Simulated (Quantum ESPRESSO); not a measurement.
# CsI (Pm-3m): zone-centre phonons, part 2 of 2

Which modes does CsI (Pm-3m) have at the zone centre?

Quantum ESPRESSO 7.5; DFT LDA, scalar-relativistic, plane waves, PseudoDojo norm-conserving pseudopotentials.

So far. Step 2 (A probe with smearing): A gap of 3.5 eV opens on this mesh, so the crystal is taken as an insulator; the start stands at -1.4 GPa. Step 4 (Ground state): The cell stands at -0.0030 GPa, close enough for phonons. The relaxed cell has a = 4.403 Å (conventional setting).

## 5. Linear response at Γ

At q = 0 one unit cell holds all displacements; symmetry groups them into irreducible representations that are solved one by one. The response to a field gives ε∞ and the Born charges, which polar modes need.

The input, ph.in:

```
phonons
&inputph
   prefix = 'x'
   outdir = './tmp'
   fildyn = 'g.dyn'
   tr2_ph = 1.0d-18
   epsil = .true.
/
0.000000000000 0.000000000000 0.000000000000
```

Command:

```
$ OMP_NUM_THREADS=1 mpirun -n 4 ph.x -nk 4 -in ph.in > ph.out
```

The program printed:

```text
[banners, grids, parts of the stress and lines that vanish by symmetry left out]
[banner, memory and clock lines left out]
Program PHONON v.7.5

     ./tmp/x.save/

     IMPORTANT: XC functional enforced from input :
     Exchange-correlation= PW
                           (   1   4   0   0   0   0   0)
     Any further DFT definition will be discarded
     Please, verify this is what you really want

     G-vector sticks info

     Reading collected, re-writing distributed wavefunctions in ./tmp/

     Number and degeneracy of irreps per q-point
       N         xq(1)         xq(2)         xq(3)   N irreps
       1   0.000000000   0.000000000   0.000000000       2
        3   3

     Calculation of q =    0.0000000   0.0000000   0.0000000

     phonons

     bravais-lattice index     =            0
     lattice parameter (alat)  =       8.3196  a.u.
     unit-cell volume          =     575.8507 (a.u.)^3
     number of atoms/cell      =            2
     number of atomic types    =            2
     kinetic-energy cut-off    =      70.0000  Ry
     charge density cut-off    =     280.0000  Ry
     convergence threshold     =      1.0E-18
     beta                      =       0.7000
     number of iterations used =            4
     Exchange-correlation= PW
                           (   1   4   0   0   0   0   0)

     celldm(1)=    8.31962  celldm(2)=    0.00000  celldm(3)=    0.00000
     celldm(4)=    0.00000  celldm(5)=    0.00000  celldm(6)=    0.00000

     crystal axes: (cart. coord. in units of alat)
               a(1) = (  1.0000  0.0000  0.0000 )
               a(2) = (  0.0000  1.0000  0.0000 )
               a(3) = (  0.0000  0.0000  1.0000 )

     reciprocal axes: (cart. coord. in units 2 pi/alat)
               b(1) = (  1.0000  0.0000  0.0000 )
               b(2) = (  0.0000  1.0000  0.0000 )
               b(3) = (  0.0000  0.0000  1.0000 )

     Atoms inside the unit cell:

     Cartesian axes

     site n.  atom      mass           positions (alat units)
        1  Cs    132.9055   tau(    1) = (    0.00000    0.00000    0.00000  )
        2  I     126.9045   tau(    2) = (    0.50000    0.50000    0.50000  )

     Computing dynamical matrix for
                    q = (   0.0000000   0.0000000   0.0000000 )

     49 Sym.Ops. (with q -> -q+G )

     G cutoff =  490.9134  (  45553 G-vectors)     FFT grid: ( 45, 45, 45)
     number of k points=    10
                       cart. coord. in units 2pi/alat
        k(    1) = (   0.0000000   0.0000000   0.0000000), wk =   0.0312500
        k(    2) = (   0.0000000   0.0000000   0.2500000), wk =   0.1875000
        k(    3) = (   0.0000000   0.0000000  -0.5000000), wk =   0.0937500
        [... further k-points left out ...]

     PseudoPot. # 1 for Cs read from file:
     ./pseudo/Cs.upf
     Pseudo is Norm-conserving + core correction, Zval =  9.0
     Using radial grid of 2328 points,  8 beta functions with:
                l(1) =   0
                l(2) =   0
                l(3) =   1
                l(4) =   1
                l(5) =   2
                l(6) =   2
                l(7) =   3
                l(8) =   3

     PseudoPot. # 2 for I  read from file:
     ./pseudo/I.upf
     Pseudo is Norm-conserving + core correction, Zval =  7.0
     Using radial grid of 1182 points,  6 beta functions with:
                l(1) =   0
                l(2) =   0
                l(3) =   1
                l(4) =   1
                l(5) =   2
                l(6) =   2

     Mode symmetry, O_h (m-3m)  point group:

     Electric field:
     Dielectric constant
     Born effective charges as d Force / d E

     Atomic displacements:
     There are    2 irreducible representations

     Representation     1      3 modes -  To be done

     Representation     2      3 modes -  To be done

     Alpha used in Ewald sum =   2.8000

     Electric Fields Calculation

      iter #   1   av.it.:   6.0
      thresh= 1.000E-02 alpha_mix =  0.700 |ddv_scf|^2 =  1.953E-07

      iter #   2   av.it.:  11.6
      thresh= 4.419E-05 alpha_mix =  0.700 |ddv_scf|^2 =  2.151E-08

      iter #   3   av.it.:  11.3
      thresh= 1.467E-05 alpha_mix =  0.700 |ddv_scf|^2 =  3.545E-10

      iter #   4   av.it.:  11.6
      thresh= 1.883E-06 alpha_mix =  0.700 |ddv_scf|^2 =  1.601E-11

      iter #   5   av.it.:  11.6
      thresh= 4.002E-07 alpha_mix =  0.700 |ddv_scf|^2 =  2.156E-13

      iter #   6   av.it.:  11.6
      thresh= 4.644E-08 alpha_mix =  0.700 |ddv_scf|^2 =  7.212E-16

      iter #   7   av.it.:  12.1
      thresh= 2.686E-09 alpha_mix =  0.700 |ddv_scf|^2 =  2.832E-17

      iter #   8   av.it.:  12.3
      thresh= 5.321E-10 alpha_mix =  0.700 |ddv_scf|^2 =  3.208E-20

     End of electric fields calculation

          Dielectric constant in cartesian axis

          (       3.826230401       0.000000000       0.000000000 )
          (       0.000000000       3.826230401       0.000000000 )
          (       0.000000000       0.000000000       3.826230401 )

          Effective charges (d Force / dE) in cartesian axis without acoustic sum rule applied (asr)

           atom    1  Cs    Mean Z*:        1.32083
      Ex  (        1.32083        0.00000        0.00000 )
      Ey  (        0.00000        1.32083        0.00000 )
      Ez  (        0.00000        0.00000        1.32083 )
           atom    2  I     Mean Z*:       -1.39563
      Ex  (       -1.39563        0.00000        0.00000 )
      Ey  (        0.00000       -1.39563        0.00000 )
      Ez  (        0.00000        0.00000       -1.39563 )

          Effective charges Sum: Mean:       -0.07479
             -0.07479        0.00000        0.00000
              0.00000       -0.07479        0.00000
              0.00000        0.00000       -0.07479

          Effective charges (d Force / dE) in cartesian axis with asr applied:
           atom    1  Cs    Mean Z*:        1.35823
      E*x (        1.35823        0.00000        0.00000 )
      E*y (        0.00000        1.35823        0.00000 )
      E*z (        0.00000        0.00000        1.35823 )
           atom    2  I     Mean Z*:       -1.35823
      E*x (       -1.35823        0.00000        0.00000 )
      E*y (        0.00000       -1.35823        0.00000 )
      E*z (        0.00000        0.00000       -1.35823 )

     Representation #   1 modes #   1   2   3

     Self-consistent Calculation

      iter #   1   av.it.:   4.6
      thresh= 1.000E-02 alpha_mix =  0.700 |ddv_scf|^2 =  8.809E-08

      iter #   2   av.it.:  11.3
      thresh= 2.968E-05 alpha_mix =  0.700 |ddv_scf|^2 =  1.837E-08

      iter #   3   av.it.:  11.3
      thresh= 1.355E-05 alpha_mix =  0.700 |ddv_scf|^2 =  9.105E-11

      iter #   4   av.it.:  11.7
      thresh= 9.542E-07 alpha_mix =  0.700 |ddv_scf|^2 =  3.082E-12

      iter #   5   av.it.:  11.9
      thresh= 1.756E-07 alpha_mix =  0.700 |ddv_scf|^2 =  4.391E-14

      iter #   6   av.it.:  11.8
      thresh= 2.095E-08 alpha_mix =  0.700 |ddv_scf|^2 =  1.621E-16

[...]
End of self-consistent calculation

     Convergence has been achieved

     Representation #   2 modes #   4   5   6

     Self-consistent Calculation

[...]
iter #   2   av.it.:  11.4
      thresh= 4.096E-05 alpha_mix =  0.700 |ddv_scf|^2 =  3.511E-08

      iter #   3   av.it.:  11.3
      thresh= 1.874E-05 alpha_mix =  0.700 |ddv_scf|^2 =  2.102E-10

      iter #   4   av.it.:  11.6
      thresh= 1.450E-06 alpha_mix =  0.700 |ddv_scf|^2 =  6.732E-12

      iter #   5   av.it.:  11.7
      thresh= 2.595E-07 alpha_mix =  0.700 |ddv_scf|^2 =  5.125E-14

      iter #   6   av.it.:  11.9
      thresh= 2.264E-08 alpha_mix =  0.700 |ddv_scf|^2 =  2.433E-16

      iter #   7   av.it.:  11.6
      thresh= 1.560E-09 alpha_mix =  0.700 |ddv_scf|^2 =  1.639E-17

      iter #   8   av.it.:  11.8
      thresh= 4.049E-10 alpha_mix =  0.700 |ddv_scf|^2 =  8.152E-20

     End of self-consistent calculation

     Convergence has been achieved

     Number of q in the star =    1
     List of q in the star:
          1   0.000000000   0.000000000   0.000000000

          Dielectric constant in cartesian axis

          (       3.826230401       0.000000000       0.000000000 )
          (       0.000000000       3.826230401       0.000000000 )
          (       0.000000000       0.000000000       3.826230401 )

          Effective charges (d Force / dE) in cartesian axis without acoustic sum rule applied (asr)

           atom    1  Cs    Mean Z*:        1.32083
      Ex  (        1.32083        0.00000        0.00000 )
      Ey  (        0.00000        1.32083        0.00000 )
      Ez  (        0.00000        0.00000        1.32083 )
           atom    2  I     Mean Z*:       -1.39563
      Ex  (       -1.39563        0.00000        0.00000 )
      Ey  (        0.00000       -1.39563        0.00000 )
      Ez  (        0.00000        0.00000       -1.39563 )

          Effective charges Sum: Mean:       -0.07479
             -0.07479        0.00000        0.00000
              0.00000       -0.07479        0.00000
              0.00000        0.00000       -0.07479

          Effective charges (d Force / dE) in cartesian axis with asr applied:
           atom    1  Cs    Mean Z*:        1.35823
      E*x (        1.35823        0.00000        0.00000 )
      E*y (        0.00000        1.35823        0.00000 )
      E*z (        0.00000        0.00000        1.35823 )
           atom    2  I     Mean Z*:       -1.35823
      E*x (       -1.35823        0.00000        0.00000 )
      E*y (        0.00000       -1.35823        0.00000 )
      E*z (        0.00000        0.00000       -1.35823 )

     Diagonalizing the dynamical matrix

     q = (    0.000000000   0.000000000   0.000000000 )

 **************************************************************************
     freq (    1) =       0.013418 [THz] =       0.447562 [cm-1]
     freq (    2) =       0.013418 [THz] =       0.447562 [cm-1]
     freq (    3) =       0.013418 [THz] =       0.447562 [cm-1]
     freq (    4) =       2.032661 [THz] =      67.802257 [cm-1]
     freq (    5) =       2.032661 [THz] =      67.802257 [cm-1]
     freq (    6) =       2.032661 [THz] =      67.802257 [cm-1]
 **************************************************************************

     Mode symmetry, O_h (m-3m)  point group:

     freq (   1-   3) =          0.4  [cm-1]   --> T_1u G_15  G_4- I
     freq (   4-   6) =         67.8  [cm-1]   --> T_1u G_15  G_4- I
```

The job ended after 3.1 min (4 MPI ranks of Intel Xeon at 2.50GHz (Skylake/Cascade Lake), shared host).

Read from the output:

```yaml
miss_of_the_charge_sum_rule: 0.07480 e
largest_acoustic_frequency_at_the_zone_centre_before_the_sum_rule: 0.45 cm⁻¹
highest_optical_zone_centre_mode_no_lo_to_term: 67.8 cm⁻¹
lowest_optical_zone_centre_mode: 67.8 cm⁻¹
mean_high_frequency_dielectric_constant: 3.826
largest_born_charge_in_size_third_of_the_trace: 1.396 e
```

Born charge (rows field, columns displacement), before the sum rule (e), principal values of the symmetric part by kind of site:

| atom | atoms with these values | low | middle | high | mean |
| --- | --- | --- | --- | --- | --- |
| Cs1 | 1 | 1.32 | 1.32 | 1.32 | 1.32 |
| I2 | 1 | -1.40 | -1.40 | -1.40 | -1.40 |

In full for Cs1:

```
1.32 0.00 0.00
0.00 1.32 0.00
0.00 0.00 1.32
```

High-frequency dielectric tensor:

```
3.83 0.00 0.00
0.00 3.83 0.00
0.00 0.00 3.83
```

The acoustic modes at Γ come out as far as 0.5 cm⁻¹ from zero, where they should vanish, a small numerical error; the Born charges miss their sum rule by 0.075 e, too much: mesh or cutoff is short for the field response.

## 6. Modes with the sum rule

A rigid shift of the crystal must cost nothing, but grids and finite bases break this; the acoustic sum rule is imposed before the matrix is diagonalised again. With Born charges the intensities follow, and the static dielectric tensor.

The input, dynmat.in:

```
&input
   fildyn = 'g.dyn'
   asr = 'simple'
   fileig = 'dynmat.eig'
   lperm = .true.
/
```

Command:

```
$ dynmat.x -in dynmat.in > dynmat.out
```

The program printed:

```text
[banner, memory and clock lines left out]
Program DYNMAT v.7.5

     Reading Dynamical Matrix from file g.dyn
     ...Force constants read
     ...epsilon and Z* read
     A direction for q was not specified:TO-LO splitting will be absent

     Polarizability (A^3 units)
     multiply by 0.514913 for Clausius-Mossotti correction
        19.191590    0.000000    0.000000
         0.000000   19.191590    0.000000
         0.000000    0.000000   19.191590

     IR activities are in (D/A)^2/amu units

# mode   [cm-1]    [THz]      IR
    1     -0.00   -0.0000    0.0000
    2     -0.00   -0.0000    0.0000
    3      0.00    0.0000    0.0000
    4     67.80    2.0326    0.6556
    5     67.80    2.0326    0.6556
    6     67.80    2.0326    0.6556

Electronic dielectric permittivity tensor (relative, adimensional)
         3.826230    0.000000    0.000000
         0.000000    3.826230    0.000000
         0.000000    0.000000    3.826230

 ... with zone-center polar mode contributions
         7.390916    0.000000   -0.000000
         0.000000    7.390916    0.000000
        -0.000000    0.000000    7.390916
```

Wall time 0.85 s (1 thread).

This step gave:

| Property | Result |
| --- | --- |
| mean static dielectric constant | 7.391 |

Unit eigenvectors of the mass-weighted matrix after the sum rule; no LO-TO term. The modes at Γ (shares of kinetic energy by element, %):

| mode | frequency (cm⁻¹) | symmetry | Cs % | I % |
| --- | --- | --- | --- | --- |
| 1 | 0.0 | acoustic | 51 | 49 |
| 2 | 0.0 | acoustic | 51 | 49 |
| 3 | 0.0 | acoustic | 51 | 49 |
| 4 | 67.8 | T1u | 49 | 51 |
| 5 | 67.8 | T1u | 49 | 51 |
| 6 | 67.8 | T1u | 49 | 51 |

Displacements in mode 5 (67.8 cm⁻¹), the largest set to 1:
```
Cs1  0.00  0.00 -0.95
I2   0.00  0.00  1.00
```

Degenerate modes summed, no LO-TO term. Infrared lines, with heights relative to the strongest:

| position (cm⁻¹) | lines merged | label | IR intensity, relative |
| --- | --- | --- | --- |
| 68 | 3 | T1u | 100 |

Static dielectric tensor (ions relaxed, fixed cell):

```
7.39 0.00 0.00
0.00 7.39 0.00
0.00 0.00 7.39
```

The rule moves no optical mode by more than 0.1 cm⁻¹.

## 7. Modes along a direction of q (1 0 0)

A longitudinal polar mode sets up a macroscopic field that stiffens it; the term hangs on the direction from which q goes to zero.

The input, dynmat.in:

```
&input
   fildyn = 'g.dyn'
   asr = 'simple'
   fileig = 'dynmat.eig'
   q(1) = 1.0
   q(2) = 0.0
   q(3) = 0.0
/
```

Command:

```
$ dynmat.x -in dynmat.in > dynmat.out
```

The program printed:

```text
[banner, memory and clock lines left out]
Program DYNMAT v.7.5

     Reading Dynamical Matrix from file g.dyn
     ...Force constants read
     ...epsilon and Z* read

     Polarizability (A^3 units)
     multiply by 0.514913 for Clausius-Mossotti correction
        19.191590    0.000000    0.000000
         0.000000   19.191590    0.000000
         0.000000    0.000000   19.191590

     IR activities are in (D/A)^2/amu units

# mode   [cm-1]    [THz]      IR
    1     -0.00   -0.0000    0.0000
    2     -0.00   -0.0000    0.0000
    3      0.00    0.0000    0.0000
    4     67.80    2.0326    0.6556
    5     67.80    2.0326    0.6556
    6     94.23    2.8250    0.6556
```

Run time: 0.73 s. Hardware: 1 thread.

Numbers from this step:

```yaml
highest_mode_moved_by_the_lo_to_term: 94.23 cm⁻¹
```

Zone-centre frequencies as printed; negative means imaginary. Modes:

| mode | frequency (cm⁻¹) |
| --- | --- |
| 1 | 0 |
| 2 | 0 |
| 3 | 0 |
| 4 | 67.8 |
| 5 | 67.8 |
| 6 | 94.23 |

The field moves one mode, from 68 to 94 cm⁻¹; the others stay.

## 8. Outcome

```yaml
space_group_after_relaxation: Pm-3m
volume_per_atom: 42.7 Å³
gap_on_the_k_mesh: 3.80 eV
highest_optical_zone_centre_mode_no_lo_to_term: 67.8 cm⁻¹
highest_mode_moved_by_the_lo_to_term_probably_not_converged_in_the_k_mesh: 94.2 cm⁻¹
mean_high_frequency_dielectric_constant_probably_not_converged_in_the_k_mesh: 3.83
largest_born_charge_in_size_third_of_the_trace_probably_not_converged_in_the_k_mesh: 1.40 e
mean_static_dielectric_constant_probably_not_converged_in_the_k_mesh: 7.39
imaginary_optical_modes_at_the_zone_centre_no_q_mesh_in_this_session: none
```

What this shows: At the LDA level the optical modes of CsI (Pm-3m) at the zone centre (no LO-TO term) lie at 68 cm⁻¹. Along the directions run, the highest mode that the macroscopic field moves lies at 94 cm⁻¹. Lattice motion raises the mean dielectric constant from 3.826 to 7.391. The Born charges miss their sum rule by 0.075 e, a sign that the k mesh or the cutoff is short for the field response. ε∞, the Born charges and what follows from them are probably not converged in the k mesh. The Lyddane-Sachs-Teller relation holds: (ωLO/ωTO)² is 1.93 and ε₀/ε∞ is 1.93. Left out of this account: PBE with PseudoDojo NC, since it is gradient-corrected and no frozen-mode check or second program bears its response out; PBEsol with PseudoDojo NC, since it is gradient-corrected and no frozen-mode check or second program bears its response out. What is said of the levels holds for those shown. These are harmonic frequencies at zero temperature: anharmonic shifts and linewidths and thermal expansion are left out. Spin-orbit coupling is left out, which can matter for the heavy elements here.

[Host names and launcher messages were left out of these logs when they were recorded.]

[Logs are printed without paths, hosts, clocks, repeated set-up lines and the standing remarks that a program may print on its own settings, such as how far it seeks lower states.]

[Hosts, paths, dates, database ids (printed as entryN), source tags and the programs' standing remarks are cut or masked in the printed files.]
